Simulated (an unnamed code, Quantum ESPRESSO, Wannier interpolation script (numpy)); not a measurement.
**Turning the moments of MnSe**

Aim: see how the Hall vector of MnSe follows the direction of the moments.

Method: PBE with U = 4 eV on Mn, plane waves, spinors with spin–orbit coupling; Wannier interpolation on the unnamed code's states.

The database entry behind the starting cell differs from later determinations by our own check (about 0.4 % short), so it need not match the best structure at ambient conditions.

**1. The structure**

Symmetry: Fm-3m, No. 225, cubic system. The conventional cell has a = 5.440 Å, b = 5.440 Å, c = 5.440 Å, α = 90.00°, β = 90.00°, γ = 90.00°. Mn has 6 Se at 2.72 Å nearest. Nearest to Se lie 6 Mn at 2.72 Å. Farther neighbours and most contacts between anions are not listed.

The cell is taken from the Crystallography Open Database. 

**2. SCF on spinors, the unnamed code**

Anomalous and spin Hall currents need spin–orbit coupling here, so the states are spinors from the start. The run fixes the density and the energy scale for the windows of the Wannier step. With the coupling on, the direction of the moments lowers the symmetry and decides which components may be finite. A path through the zone is solved too, as a test for the model.

Starting order: parallel moments, majority spin along (0.00, 0.00, 1.00).

input.yaml reads:

```yaml
crystal:
  lattice:
    - [0.0, 2.72, 2.72]
    - [2.72, 0.0, 2.72]
    - [2.72, 2.72, 0.0]
  atoms:
    - { symbol: Mn, position: [0.0, 0.0, 0.0], spin: 4.5, spin_axis: [0.0, 0.0, 1.0] }
    - { symbol: Se, position: [0.5, 0.5, 0.5] }
kpoints:
  mp_grid: { grid: [7, 7, 7] }
  band_path:
    path:
      - [0.0, 0.0, 0.0]
      - [0.5, 0.0, 0.5]
      - [0.625, 0.25, 0.625]
      - [0.375, 0.375, 0.75]
      - [0.0, 0.0, 0.0]
      - [0.5, 0.5, 0.5]
    npoints: 15
scf:
  occupations: { method: fermi_dirac, width: 0.05 }
  n_extra_bands: 9
  max_iter: 120
hamiltonian:
  xc: pbe
  pseudopotentials: { kind: nc_fr }
  hubbard: { sites: [{ species: Mn, l: d, u_eff: 4.0 }] }
magnetization:
  noncollinear: true
  spin_orbit: true
basis:
  ecutwfc: 1040.0
output:
  write_bands: true
  eigenvalues: true
checkpoint:
  write: ck
```

Launch:

```bash
dft run input.yaml --threads 2 --pin off --max-ram 6144MiB --backend cpu --events-out ev --progress --plain --runs-dir out
```

Numbers of over 12 decimals in the logs are rounded to 6 here.

The log of the run:

```text
Warning: basis.ecutwfc = 1040 eV is below the records' recommended 1306.14654 eV, and the density's cutoff is lower with it unless basis.ecutrho_ratio is high enough to keep the records' density cutoff: compare with a run at a higher cutoff
scf.n_extra_bands = 9 over 31 filled bands (N_el = 31.0): the run solves 40 bands
Engine: dft, aarch64-unknown-linux-gnu
Pseudopotentials: kind: nc_fr
[...]
k-point 1: bands = [... 27 lower, 9.9660, 10.0870, 10.4391, 10.5726, 13.5260, 13.5570, 13.5838, 13.8519, ... 5 higher]
  k-point 2: bands = [... 27 lower, 9.3913, 9.5120, 10.8746, 11.0153, 13.7010, 13.9230, 13.9385, 14.5985, ... 5 higher]
  k-point 39: bands = [... 27 lower, 7.9217, 7.9691, 8.7487, 8.8741, 12.4823, 12.7380, 13.6721, 13.8652, ... 5 higher]
Occupation matrices written to <dir>
[key lines of the parts left out:]
SCF converged after 11 iterations
Magnetization: |M| = 4.9989 μB,  M = (+0.0000, -0.0000, +4.9989) μB
Free energy (F): -6261.847103 eV
Fermi energy:    11.686435 eV
```

Wall time 48 s (2 threads of Arm Neoverse V2, shared host); peak memory 1.1 GiB; 96 s of CPU time.

This step gave:

```
Fermi energy                      : 11.69 eV
gap, the smaller of mesh and path : 0.193 eV
magnetization                     : 4.999 μB
```

The run ends ferromagnetic, in the typed pattern.

The cutoff lies under the one recommended for these potentials, to save time; total energies need not be converged at it.

**3. Wannier functions**

The dense sums are done on a tight-binding model made from this coarse mesh. The frozen window covers the Fermi energy, where the model has to be best; the outer window reaches high to give the trial orbitals states to project on.

Trial orbitals: Mn 4s, Mn 3d, Se 4s and Se 4p (20 spinor functions). The windows are counted from 11.57 eV, midway between the highest filled and the lowest empty state of the run before: outer to 10.3 eV above it, frozen to 1.7 eV.

input.yaml, the sections that differ from step 2:

```yaml
kpoints:
  mp_grid: { grid: [7, 7, 7] }
checkpoint:
  read: ck
  post_process_only: true
output:
  wannier:
    kmesh: [5, 5, 5]
    projections:
      - { species: Mn, l: s, shell: 4 }
      - { species: Mn, l: d, shell: 3 }
      - { species: Se, l: s, shell: 4 }
      - { species: Se, l: p, shell: 4 }
    seedname: w
    disentanglement:
      window: [-2.94, 21.91]
      frozen_window: [-2.94, 13.31]
      conv_tol: 1.0e-07
      mix: 0.5
    minimise: true
    conv_tol: 1.0e-05
    max_iter: 1500
    write_tb: true
    ahc: { kmesh: [15, 15, 15], sigma_tolerance_s_per_cm: 50.0 }
# crystal, scf, hamiltonian, magnetization, basis: as in step 2
```

The log of the run:

```text
[...]
davidson cushion auto → off  (block headroom 9 ≥ Hubbard manifold empty extent 5; pin scf.eigensolver.cushion to override)
Crystal: 2 atoms, lattice volume = 40.247 Å³
Basis set: ecut = 1040 eV, 3119 PW (Γ)
Bands: 40, of which v1, the nominal top of the filled ones, is band 31 counted from 1 (30 counted from 0)
Symmetry: 8 space group operations + 8 with time reversal
[...]
WARN: <dir> 2320 periodic images of 2130 elements of H(R) lie 4.88e-4 to 1.95e-3 Å beyond their element's nearest image, near the 9.77e-4 Å window within which an element is shared among its images; whether they share it moves the interpolated H(k) by 1.3e-2 eV (Frobenius norm, root mean square over the Brillouin zone); at the model's own mesh points H(k) does not change
WARN: <dir> the Wannier model cuts a band at 11.592838 eV, where the run's search finds none. The quantised σ there is wrong if the search missed it: check on a finer output.wannier.kmesh
[key lines of the parts left out:]
Magnetization: |M| = 4.9989 μB,  M = (+0.0000, -0.0000, +4.9989) μB
Free energy (F): -6261.847103 eV
Fermi energy:    11.686435 eV
```

The job ended after 5.6 min (2 threads; peak memory 1.2 GiB).

Read from the output:

```yaml
gauge_invariant_spread: 23.49 Å²
total_spread: 26.93 Å²
line_searches_of_the_spread: 22
subspace_iterations: 32
mean_miss_of_frozen_states_between_mesh_points: 0.006987 eV
```

The run warns that some states missed the solver's threshold; the test on the path below shows whether that reached the model.

**4. Berry-phase sums**

Now the model is summed over the zone. Several meshes show the convergence; the finer ones use the symmetry of the state to skip equivalent points.

A script picks the subspace from the projections, lowers the spread by a short descent, and takes spin and orbital operators from the orthonormalised projections. Pairs of states closer than 0.02 eV are damped in the spin and orbital sums (the key broadening serves the optics alone). Meshes are rounded to multiples of the Wannier mesh, and the results are averaged over the point group, which imposes its zeros and equalities. The tops of the windows are set anew from the energies on the Wannier mesh. Vectors are given as (σ_yz, σ_zx, σ_xy). The axis is that of the majority spin, which the programs print as a positive magnetization (up less down electrons); the magnetic moment of electrons points against their spin, so papers that count along it give the other sign.

berry.in reads:

```
seed = w
model = projections
fermi_energy = 11.57286
temperature = 100
threads = 2
moments = 0.000 -0.000 4.280  -0.000 -0.000 0.125
meshes = 30 30 30  65 65 65  100 100 100
reduce_mesh = true
outer_window = -2.94 21.85
frozen_window = -2.94 13.56
subspace_iterations = 15
spread_steps = 150
start = atomic
broadening = 0.1
plane = -0.5 -0.5 -0.0  1 0 0  0 1 0
plane_points = 61
tight_binding_limit = true
bands_file = bands.tsv
path = 0 0 0  0.5 0 0.5  0.625 0.25 0.625  0.375 0.375 0.75  0 0 0  0.5 0.5 0.5
check_window = 1.6
```

Launch:

```bash
python berry.py berry.in
```

The log of the run:

```text
Wannier interpolation of Berry-phase quantities

 bands 48, functions 20, k-points 125 (5 5 5), neighbours 8
 states in the outer window: 24 to 29; frozen: 13 to 19
 subspace: Omega_I = 23.3903 A^2 after 15 iterations; least singular value of the projections 4.27e-01; spread descent 15 steps; share on the trial orbitals 0.9887
 total spread 28.7158 A^2
   n      centre (A)                     spread (A^2)
   1    0.0000    0.0000    0.0000     2.9151
   2    0.0000    0.0000    0.0000     3.5827
   3    0.0000    0.0000    0.0000     0.5939
   4    0.0000    0.0000    0.0000     0.7240
   5    0.0000    0.0000    0.0000     0.5815
   6    0.0000    0.0000    0.0000     1.0341
[...]
sums are averaged over 16 operations of the point group (8 with time reversal)

 bands on the path within 1.6 eV of the Fermi level: miss against the run's own, r.m.s. 103.0 meV, largest 355 meV (288 levels)
 model ready after 2 s

 anomalous Hall conductivity at the Fermi level (S/cm)
   mesh            T = 0: yz          zx          xy    |  T: yz          zx          xy       seconds   points summed
   30   30   30          0.0         0.0        -0.3  |         0.0         0.0        -0.3       9.7     27000
   65   65   65          0.0         0.0        -0.3  |         0.0         0.0        -0.3       9.1     24500
  100  100  100          0.0         0.0        -0.3  |         0.0         0.0        -0.3      28.9     80125
 mesh 30 30 30: spin Hall z:xy x:yz y:zx       0.2      -2.2      -2.3; orbital    -124.9    -124.3    -124.4; Nernst   0.000   0.000   0.000
 mesh 65 65 65: spin Hall z:xy x:yz y:zx       0.2      -2.2      -2.3; orbital    -125.0    -124.3    -124.4; Nernst   0.000   0.000   0.000
 mesh 100 100 100: spin Hall z:xy x:yz y:zx       0.2      -2.2      -2.3; orbital    -125.0    -124.3    -124.4; Nernst   0.000   0.000   0.000
 without the off-diagonal position elements, mesh 65 65 65, at T:         0.0         0.0        -0.3
 largest part removed by the averaging on the shifted mesh 30 30 30 (noise of model and mesh): ahc 0, shc 0, ohc 0

 at the Fermi level, T = 100 K: states below 13.004, density of states 0.022 /eV a cell
[...]
plasma energies xx yy zz (eV):    0.765    0.765    0.766
 spin moment of the model (muB):    0.000    0.000    4.966
 orbital moment about the atoms (muB):   0.0000   0.0000   0.0095
 spin Hall conductivity ((hbar/e) S/cm); rows current, columns field
   x         0.0        0.0        0.0
             0.0        0.0       -2.2
             0.0        2.3        0.0
   y         0.0        0.0        2.2
             0.0        0.0        0.0
            -2.3        0.0        0.0
   z         0.0        0.2        0.0
            -0.2        0.0        0.0
             0.0        0.0        0.0
 orbital (atom-centred) Hall conductivity ((hbar/e) S/cm); rows current, columns field
   x         0.0        0.0        0.0
             0.0        0.0     -124.3
             0.0      124.4        0.0
   y         0.0        0.0      124.3
             0.0        0.0        0.0
          -124.4        0.0        0.0
   z         0.0     -125.0        0.0
           125.0        0.0        0.0
             0.0        0.0        0.0
[...]
curvature map on 61 x 61 points: largest |Omega| x y z (A^2)        0.3        0.3        2.9

 done after 57 s
```

Wall time 57 s (2 threads); peak memory 0.23 GiB; 1.8 min of CPU time.

The model misses the run's bands near the Fermi energy by more than 50 meV r.m.s. or 400 meV, so its sums are not taken as properties.

This step gave:

```yaml
least_singular_value_of_the_projections: 0.4272
miss_along_the_path_near_the_fermi_energy_r_m_s: 0.1030 eV
miss_along_the_path_near_the_fermi_energy_largest: 0.3555 eV
```

**5. SCF on spinors, the unnamed code**

The moments are set along another axis, and the chain is run anew.

Starting order: parallel moments, majority spin along (0.58, 0.58, 0.58).

input.yaml, the sections that differ from step 3:

```yaml
crystal:
  lattice:
    - [0.0, 2.72, 2.72]
    - [2.72, 0.0, 2.72]
    - [2.72, 2.72, 0.0]
  atoms:
    - { symbol: Mn, position: [0.0, 0.0, 0.0], spin: 4.5, spin_axis: [0.57735027, 0.57735027, 0.57735027] }
    - { symbol: Se, position: [0.5, 0.5, 0.5] }
kpoints:
  mp_grid: { grid: [7, 7, 7] }
  band_path:
    path:
      - [0.0, 0.0, 0.0]
      - [0.5, 0.0, 0.5]
      - [0.625, 0.25, 0.625]
      - [0.375, 0.375, 0.75]
      - [0.0, 0.0, 0.0]
      - [0.5, 0.5, 0.5]
    npoints: 15
output:
  write_bands: true
  eigenvalues: true
checkpoint:
  write: ck
# scf, hamiltonian, magnetization, basis: as in step 3
```

Launch:

```bash
dft run input.yaml --threads 2 --pin off --max-ram 6144MiB --backend cpu --events-out ev --progress --plain --runs-dir out
```

The log of the run:

```text
[...]
Crystal: 2 atoms, lattice volume = 40.247 Å³
Basis set: ecut = 1040 eV, 3119 PW (Γ)
Bands: 40, of which v1, the nominal top of the filled ones, is band 31 counted from 1 (30 counted from 0)
Symmetry: 6 space group operations + 6 with time reversal
[...]
k-points: 44 of 343 (time reversal used)
[...]
k-point 1: bands = [... 27 lower, 9.9866, 10.0548, 10.4740, 10.5493, 13.5233, 13.5601, 13.5830, 13.8566, ... 5 higher]
  k-point 2: bands = [... 27 lower, 9.4149, 9.4844, 10.9063, 10.9873, 13.7003, 13.9268, 13.9356, 14.5992, ... 5 higher]
  k-point 43: bands = [... 27 lower, 8.4533, 9.0038, 9.9600, 11.0210, 14.1033, 14.2565, 14.3331, 14.8139, ... 5 higher]
Occupation matrices written to <dir>
[key lines of the parts left out:]
SCF converged after 11 iterations
Magnetization: |M| = 4.9989 μB,  M = (+2.8861, +2.8861, +2.8861) μB
Free energy (F): -6261.847103 eV
Fermi energy:    11.687226 eV
```

It took 50 s on 2 threads; peak memory 1.1 GiB.

Read from the output:

| Quantity | Value |
| --- | --- |
| Fermi energy | 11.69 eV |
| gap, the smaller of mesh and path | 0.147 eV |
| magnetization | 4.999 μB |

The run ends ferromagnetic, in the typed pattern.

**6. Overlaps and projections**

The Wannier step is made anew for this run.

Trial orbitals: Mn 4s, Mn 3d, Se 4s and Se 4p (20 spinor functions). The windows are counted from 11.60 eV, midway between the highest filled and the lowest empty state of the run before: outer to 10.3 eV above it, frozen to 1.7 eV.

input.yaml, the sections that differ from step 5:

```yaml
kpoints:
  mp_grid: { grid: [7, 7, 7] }
checkpoint:
  read: ck
  post_process_only: true
output:
  wannier:
    kmesh: [5, 5, 5]
    projections:
      - { species: Mn, l: s, shell: 4 }
      - { species: Mn, l: d, shell: 3 }
      - { species: Se, l: s, shell: 4 }
      - { species: Se, l: p, shell: 4 }
    seedname: w
    disentanglement:
      window: [-2.94, 21.91]
      frozen_window: [-2.94, 13.31]
      conv_tol: 1.0e-07
      mix: 1.0
    minimise: true
    conv_tol: 1.0e-05
    max_iter: 1500
    write_tb: true
    ahc: { kmesh: [15, 15, 15], sigma_tolerance_s_per_cm: 10.0 }
# crystal, scf, hamiltonian, magnetization, basis: as in step 5
```

The log of the run:

```text
[...]
Crystal: 2 atoms, lattice volume = 40.247 Å³
Basis set: ecut = 1040 eV, 3119 PW (Γ)
Bands: 40, of which v1, the nominal top of the filled ones, is band 31 counted from 1 (30 counted from 0)
[... 1 set-up line left out ...]
[...]
k-points: 44 of 343 (time reversal used)
Projection manifold: j_resolved (fully-relativistic pseudo-atomic orbitals)
[...]
k-point 0: bands = [... 27 lower, 10.4107, 10.4705, 10.5169, 10.5564, 12.5949, 13.2734, 13.2740, 13.4921, ... 5 higher]
  k-point 1: bands = [... 27 lower, 9.9866, 10.0548, 10.4740, 10.5493, 13.5233, 13.5601, 13.5830, 13.8566, ... 5 higher]
  k-point 2: bands = [... 27 lower, 9.4149, 9.4844, 10.9063, 10.9873, 13.7003, 13.9268, 13.9356, 14.5992, ... 5 higher]
  k-point 43: bands = [... 27 lower, 8.4533, 9.0038, 9.9600, 11.0210, 14.1033, 14.2565, 14.3331, 14.8139, ... 5 higher]
[...]
[key lines of the parts left out:]
Magnetization: |M| = 4.9989 μB,  M = (+2.8861, +2.8861, +2.8861) μB
Free energy (F): -6261.847103 eV
Fermi energy:    11.687226 eV
```

The job ended after 3.5 min (2 threads; peak memory 1.2 GiB).

This step gave:

```
gauge-invariant spread                         : 23.49 Å²
total spread                                   : 26.92 Å²
line searches of the spread                    : 23
subspace iterations                            : 23
mean miss of frozen states between mesh points : 0.006981 eV
```

The run warns that some states missed the solver's threshold; the test on the path below shows whether that reached the model.

**7. Berry-phase sums**

The script again builds its own model from the overlaps and sums it.

berry.in reads:

```
seed = w
model = projections
fermi_energy = 11.59606
temperature = 100
threads = 2
moments = 2.471 2.471 2.471  0.072 0.072 0.072
meshes = 30 30 30  65 65 65  100 100 100
reduce_mesh = true
outer_window = -2.94 21.85
frozen_window = -2.94 13.56
subspace_iterations = 15
spread_steps = 150
start = atomic
broadening = 0.2
plane = -0.5 -0.5 -0.0  1 0 0  0 1 0
plane_points = 61
tight_binding_limit = true
bands_file = bands.tsv
path = 0 0 0  0.5 0 0.5  0.625 0.25 0.625  0.375 0.375 0.75  0 0 0  0.5 0.5 0.5
check_window = 1.57
```

Launch:

```bash
python berry.py berry.in
```

The log of the run:

```text
Wannier interpolation of Berry-phase quantities

 bands 48, functions 20, k-points 125 (5 5 5), neighbours 8
 states in the outer window: 24 to 29; frozen: 13 to 19
 subspace: Omega_I = 23.3890 A^2 after 15 iterations; least singular value of the projections 4.27e-01; spread descent 150 steps; share on the trial orbitals 0.9887
 total spread 26.7438 A^2
   n      centre (A)                     spread (A^2)
   1   -0.0001   -0.0002    0.0002     2.9461
   2   -0.0006   -0.0003   -0.0003     3.6193
   3    0.0000    0.0000    0.0000     0.6176
   4    0.0000    0.0000    0.0001     0.7025
   5    0.0000    0.0000    0.0008     0.5874
   6   -0.0018    0.0000   -0.0003     1.0304
[...]
sums are averaged over 12 operations of the point group (6 with time reversal)

 bands on the path within 1.57 eV of the Fermi level: miss against the run's own, r.m.s. 105.5 meV, largest 352 meV (268 levels)
 model ready after 8 s

 anomalous Hall conductivity at the Fermi level (S/cm)
   mesh            T = 0: yz          zx          xy    |  T: yz          zx          xy       seconds   points summed
   30   30   30         -0.2        -0.2        -0.2  |        -0.2        -0.2        -0.2       9.7     27000
   65   65   65         -1.7        -1.7        -1.7  |        -1.7        -1.7        -1.7      10.4     28875
  100  100  100         -1.6        -1.6        -1.6  |        -1.6        -1.6        -1.6      34.6     97625
 mesh 30 30 30: spin Hall z:xy x:yz y:zx      -1.2      -1.2      -1.2; orbital    -121.9    -121.9    -121.9; Nernst   0.000   0.000   0.000
 mesh 65 65 65: spin Hall z:xy x:yz y:zx      -1.3      -1.3      -1.3; orbital    -122.0    -122.0    -122.0; Nernst   0.000   0.000   0.000
 mesh 100 100 100: spin Hall z:xy x:yz y:zx      -1.3      -1.3      -1.3; orbital    -121.9    -121.9    -121.9; Nernst   0.000   0.000   0.000
 without the off-diagonal position elements, mesh 65 65 65, at T:        -2.8        -2.8        -2.8
 largest part removed by the averaging on the shifted mesh 30 30 30 (noise of model and mesh): ahc 0, shc 0, ohc 0

 at the Fermi level, T = 100 K: states below 13.004, density of states 0.020 /eV a cell
[...]
plasma energies xx yy zz (eV):    0.763    0.763    0.763
 spin moment of the model (muB):    2.867    2.867    2.867
 orbital moment about the atoms (muB):   0.0055   0.0055   0.0055
 spin Hall conductivity ((hbar/e) S/cm); rows current, columns field
   x         0.0        0.6       -0.6
            -0.7       -0.2       -1.3
             0.7        1.3        0.2
   y         0.2        0.7        1.3
            -0.6        0.0        0.6
            -1.3       -0.7       -0.2
   z        -0.2       -1.3       -0.7
             1.3        0.2        0.7
             0.6       -0.6        0.0
 orbital (atom-centred) Hall conductivity ((hbar/e) S/cm); rows current, columns field
   x         0.0        0.1       -0.1
             0.0        0.1     -121.9
             0.0      121.9       -0.1
   y        -0.1        0.0      121.9
            -0.1        0.0        0.1
          -121.9        0.0        0.1
   z         0.1     -121.9        0.0
           121.9       -0.1        0.0
             0.1       -0.1        0.0
[...]
curvature map on 61 x 61 points: largest |Omega| x y z (A^2)        1.6        1.6        1.8

 done after 70 s
```

Elapsed: 71 s, on 2 threads; peak memory 0.23 GiB.

The model misses the run's bands near the Fermi energy by more than 50 meV r.m.s. or 400 meV, so its sums are not taken as properties.

This step gave:

* least singular value of the projections: 0.4272
* miss along the path near the Fermi energy, r.m.s.: 0.1055 eV
* miss along the path near the Fermi energy, largest: 0.3522 eV

**8. Summary of results**

```json
{
  "comparison": "none obtained"
}
```

In words: Fewer than two runs gave values that stand (spin along (0.00, 0.00, 1.00): the model missed its limits and spin along (0.58, 0.58, 0.58): the model missed its limits), so the series gives no comparison.

[Logs and program files are shortened in this print: banners, set-up blocks, solver, clock and traceback lines can be left out without a mark of their own.]

[Logs are printed without paths, hosts, clocks, repeated set-up lines and the standing remarks that a program may print on its own settings, such as how far it seeks lower states.]

[Hosts, paths, dates, database ids (printed as entryN), source tags and the programs' standing remarks are cut or masked in the printed files.]

[Where a cell is said to come from a database of computed structures, the database is the Materials Project.]

[Lattice constants of own cells that a recipe calls measured were typed without a cited source.]

[This study's Quantum ESPRESSO runs used version 7.5.]
